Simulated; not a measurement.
# TePb (Fm-3m) under biaxial strain in the (001) plane, part 3 of 3

Aim: how do the optical modes of TePb (Fm-3m) shift and split under this strain?

DFT LDA, scalar-relativistic, plane waves, PAW; PAW set soft_1.

So far, mean high-frequency dielectric constant: step 5 (modes at rest) 32.8; step 7 (strain 2 %) 30.7.

In doubt: the program warns that the response may not be converged on this k-mesh (step 9), which bears on the force constants and all frequencies.

### 9. Zone-centre modes of the member: biaxial strain of -2 % in the (001) plane

The zone-centre modes follow for biaxial strain of -2 % in the (001) plane, with the response to a field.

input.yaml

```yaml
crystal:
  lattice:
    - [0.0, 3.126323408, 3.1940106248]
    - [3.126323408, 0.0, 3.1940106248]
    - [3.126323408, 3.126323408, 0.0]
  atoms:
    - { symbol: Te, position: [0.5, 0.5, 0.5] }
    - { symbol: Pb, position: [0.0, 0.0, 0.0] }
kpoints:
  mp_grid: { grid: [20, 20, 20] }
hamiltonian:
  xc: lda
  pseudopotentials: { kind: paw, paw: { folder: soft_1 }, xc_functional: pbe }
scf:
  occupations: { method: fixed }
output:
  eigenvalues: true
phonons:
  method: dfpt
  dielectric: true
  rigid_motions: translations
```

Command:

```bash
$ dft run input.yaml --threads 4 --pin off --max-ram 10240MiB --backend cpu --events-out ev --progress --plain --runs-dir out
```

Numbers of over 12 decimals in the logs are rounded to 6 here.

Output:

```text
[...]
Crystal: 2 atoms, lattice volume = 62.436 Å³
Basis set: ecut = 420 eV, 1243 PW (Γ), exchange–correlation on 60×60×60 points (8 copies of the dense FFT grid, shifted against one another)
Bands: 19, of which v1, the nominal top of the filled ones, is band 15 counted from 1 (14 counted from 0)
Symmetry: 16 space group operations
k-points: 2112 of 8000 (irreducible under 2 space group operations, time reversal used)
[...]
optical modes at Γ + LO–TO along q̂ = [1.0000, 0.0000, 0.0000]:
      ω (cm⁻¹)  modes    IR ((D/Å)²/amu)
[...]
optical modes at Γ + LO–TO along q̂ = [0.0000, 1.0000, 0.0000]:
      ω (cm⁻¹)  modes    IR ((D/Å)²/amu)
[...]
69.35      1            11.8658
        126.21      1            11.8658
  optical modes at Γ + LO–TO along q̂ = [0.0000, 0.0000, 1.0000]:
      ω (cm⁻¹)  modes    IR ((D/Å)²/amu)
         69.35      2            23.7315
        108.07      1             9.7775
[key lines of the parts left out:]
SCF converged after 8 iterations
Free energy (F): -18432.106996 eV
Fermi energy:    9.747754 eV
```

Wall time 24 min (4 threads of Arm Neoverse N1, shared host); peak memory 7.9 GiB.

Numbers from this step:

| Quantity | Value |
| --- | --- |
| sum-rule residual before enforcement | 4.73e-4 eV/Å² |
| miss of the charge sum rule | 0.01278 e |
| estimated error of the dielectric tensor | 0.1483 |
| estimated error of the Born charges | 0.03889 e |
| highest optical mode at the zone centre (no LO-TO term) | 69.35 cm⁻¹ |
| lowest optical zone-centre mode | 43.94 cm⁻¹ |
| mean high-frequency dielectric constant | 35.72 |
| largest Born charge (third of the trace) | -6.177 e |
| mean static dielectric constant | 149.6 |
| top of the zone-centre spectrum with the field | 126.2 cm⁻¹ |

Without the LO-TO term. Patterns of degenerate modes are one choice out of their space. Modes at Γ, with each element's share of the kinetic energy:

```csv
mode,frequency (cm⁻¹),symmetry,Te %,Pb %
1,0.0,acoustic,38,62
2,0.0,acoustic,38,62
3,0.0,acoustic,38,62
4,43.9,A2u,62,38
5,69.3,Eu,62,38
6,69.3,Eu,62,38
```

Displacements in mode 4 (43.9 cm⁻¹), the largest set to 1:
```
Te1  0.00  0.00  1.00
Pb2  0.00  0.00 -0.62
```

Displacements in mode 5 (69.3 cm⁻¹), the largest set to 1:
```
Te1  1.00  0.00  0.00
Pb2 -0.62  0.00  0.00
```

Transverse modes. Infrared lines, with heights relative to the strongest:

```
position (cm⁻¹)  label  relative intensity
             44    A2u                  41
             69     Eu                 100
```

Without the LO-TO term the lowest optical mode is real, 43.9 cm⁻¹, and the highest lies at 69.3 cm⁻¹.

The log warns of the k mesh: “the force constants stand on the 20×20×20 k-mesh, whose period is 11.92 times the interband length at k = (0.0000, 0.0000, -0.5000), direct gap 0.454 eV, under 14: take them and everything formed from them as unconverged”. So the frequencies of this run count as unconverged too.

### 10. The series together

The members are set side by side, also those not shown above.

Stress is positive in compression; energies are extrapolated to zero smearing, and E0 is that at rest; the axis is the normal of the plane; the edges not held and the atoms are relaxed in each cell. State of the crystal along the series:

```
strain (%)  in-plane stress (GPa)  free strain along [001] (%)  E - E0 (meV/atom)  gap on mesh (eV)  ε∞ along the axis  ε∞ across the axis, mean  ε0 along the axis  ε0 across the axis, mean  largest Born charge in size, a third of the trace (e)  top mode with the field, highest of q along x, y and z (cm⁻¹)
        -2                  3.243                       0.1218               12.4            0.4542              34.27                     36.45              207.2                     120.8                                                  6.177                                                          126.2
        -1                  1.513                      0.06276               2.98            0.5243               33.4                     34.48              195.1                     143.2                                                  6.114                                                          120.1
         0               -4.92e-4                            0                  0            0.5759              32.78                     32.78              189.2                     189.2                                                  6.059                                                            114
         1                 -1.321                     -0.06793              2.755            0.6115              32.32                     31.31              186.8                     321.5                                                  6.012                                                          116.2
         2                 -2.467                      -0.1404               10.6            0.6333              31.98                     30.03              187.3                      2553                                                  5.972                                                          117.9
```

Without the LO-TO term; optical modes are counted from below at rest and tracked from member to member by their patterns, and modes that stay within 0.3 cm⁻¹ of each other stand once; labels, where given, are those at rest; the edges not held and the atoms are relaxed in each cell. Optical modes along the series:

```csv
strain (%),"optical mode 1 T1u, doublet (cm⁻¹)","optical mode 2 T1u, singlet (cm⁻¹)"
-2,69.35,43.94
-1,58.94,46.05
0,47.46,47.46
1,33.73,48.32
2,11.09,48.74
```

Value and slope at zero strain of a cubic (a lower polynomial where under five rows exist) through the rows within 2 % of rest. Slopes at rest:

```csv
mode,frequency (cm⁻¹),shift per percent of strain (cm⁻¹),shift per GPa of compressive stress (cm⁻¹)
"optical mode 2 T1u, singlet",47.5,1.11,-0.79
```

### 11. Outcome

* members: 5
* highest optical mode at the zone centre (no LO-TO term), at rest: 47.46 cm⁻¹
* biaxial modulus in the (001) plane: 141 GPa
* optical mode 2 T1u, singlet, shift per percent: 1.11 cm⁻¹

In words: The stress changes by 1.41 GPa for each percent, a biaxial modulus of 141 GPa in the (001) plane. For each percent the free edge responds with -0.07 %. The strain lowers the symmetry: the level at 47.5 cm⁻¹ splits, into 69.3 and 43.9 cm⁻¹ at -2 %. Within 2 % of rest optical mode 2 T1u, singlet bends away from a straight line, so a single slope holds only near rest. 4 further members of the series met a limit of time or did not converge and are missing. With the field response the log warns that the k mesh is coarse for the force constants too, so the frequencies are to be taken as unconverged. These are harmonic frequencies at zero temperature: anharmonic shifts, linewidths and thermal expansion are left out. Spin-orbit coupling is left out, which can matter for the heavy elements here. The PAW files were made for PBE; the program adapts parts of them to the functional of the run, but their partial waves stay those of PBE, an approximation that was not tested in this session. Only the zone centre was solved, so an instability at another wavevector cannot show here.

[Logs are printed without paths, hosts, clocks, repeated set-up lines and the standing remarks that a program may print on its own settings, such as how far it seeks lower states.]

[Hosts, paths, dates, database ids (printed as entryN), source tags and the programs' standing remarks are cut or masked in the printed files.]
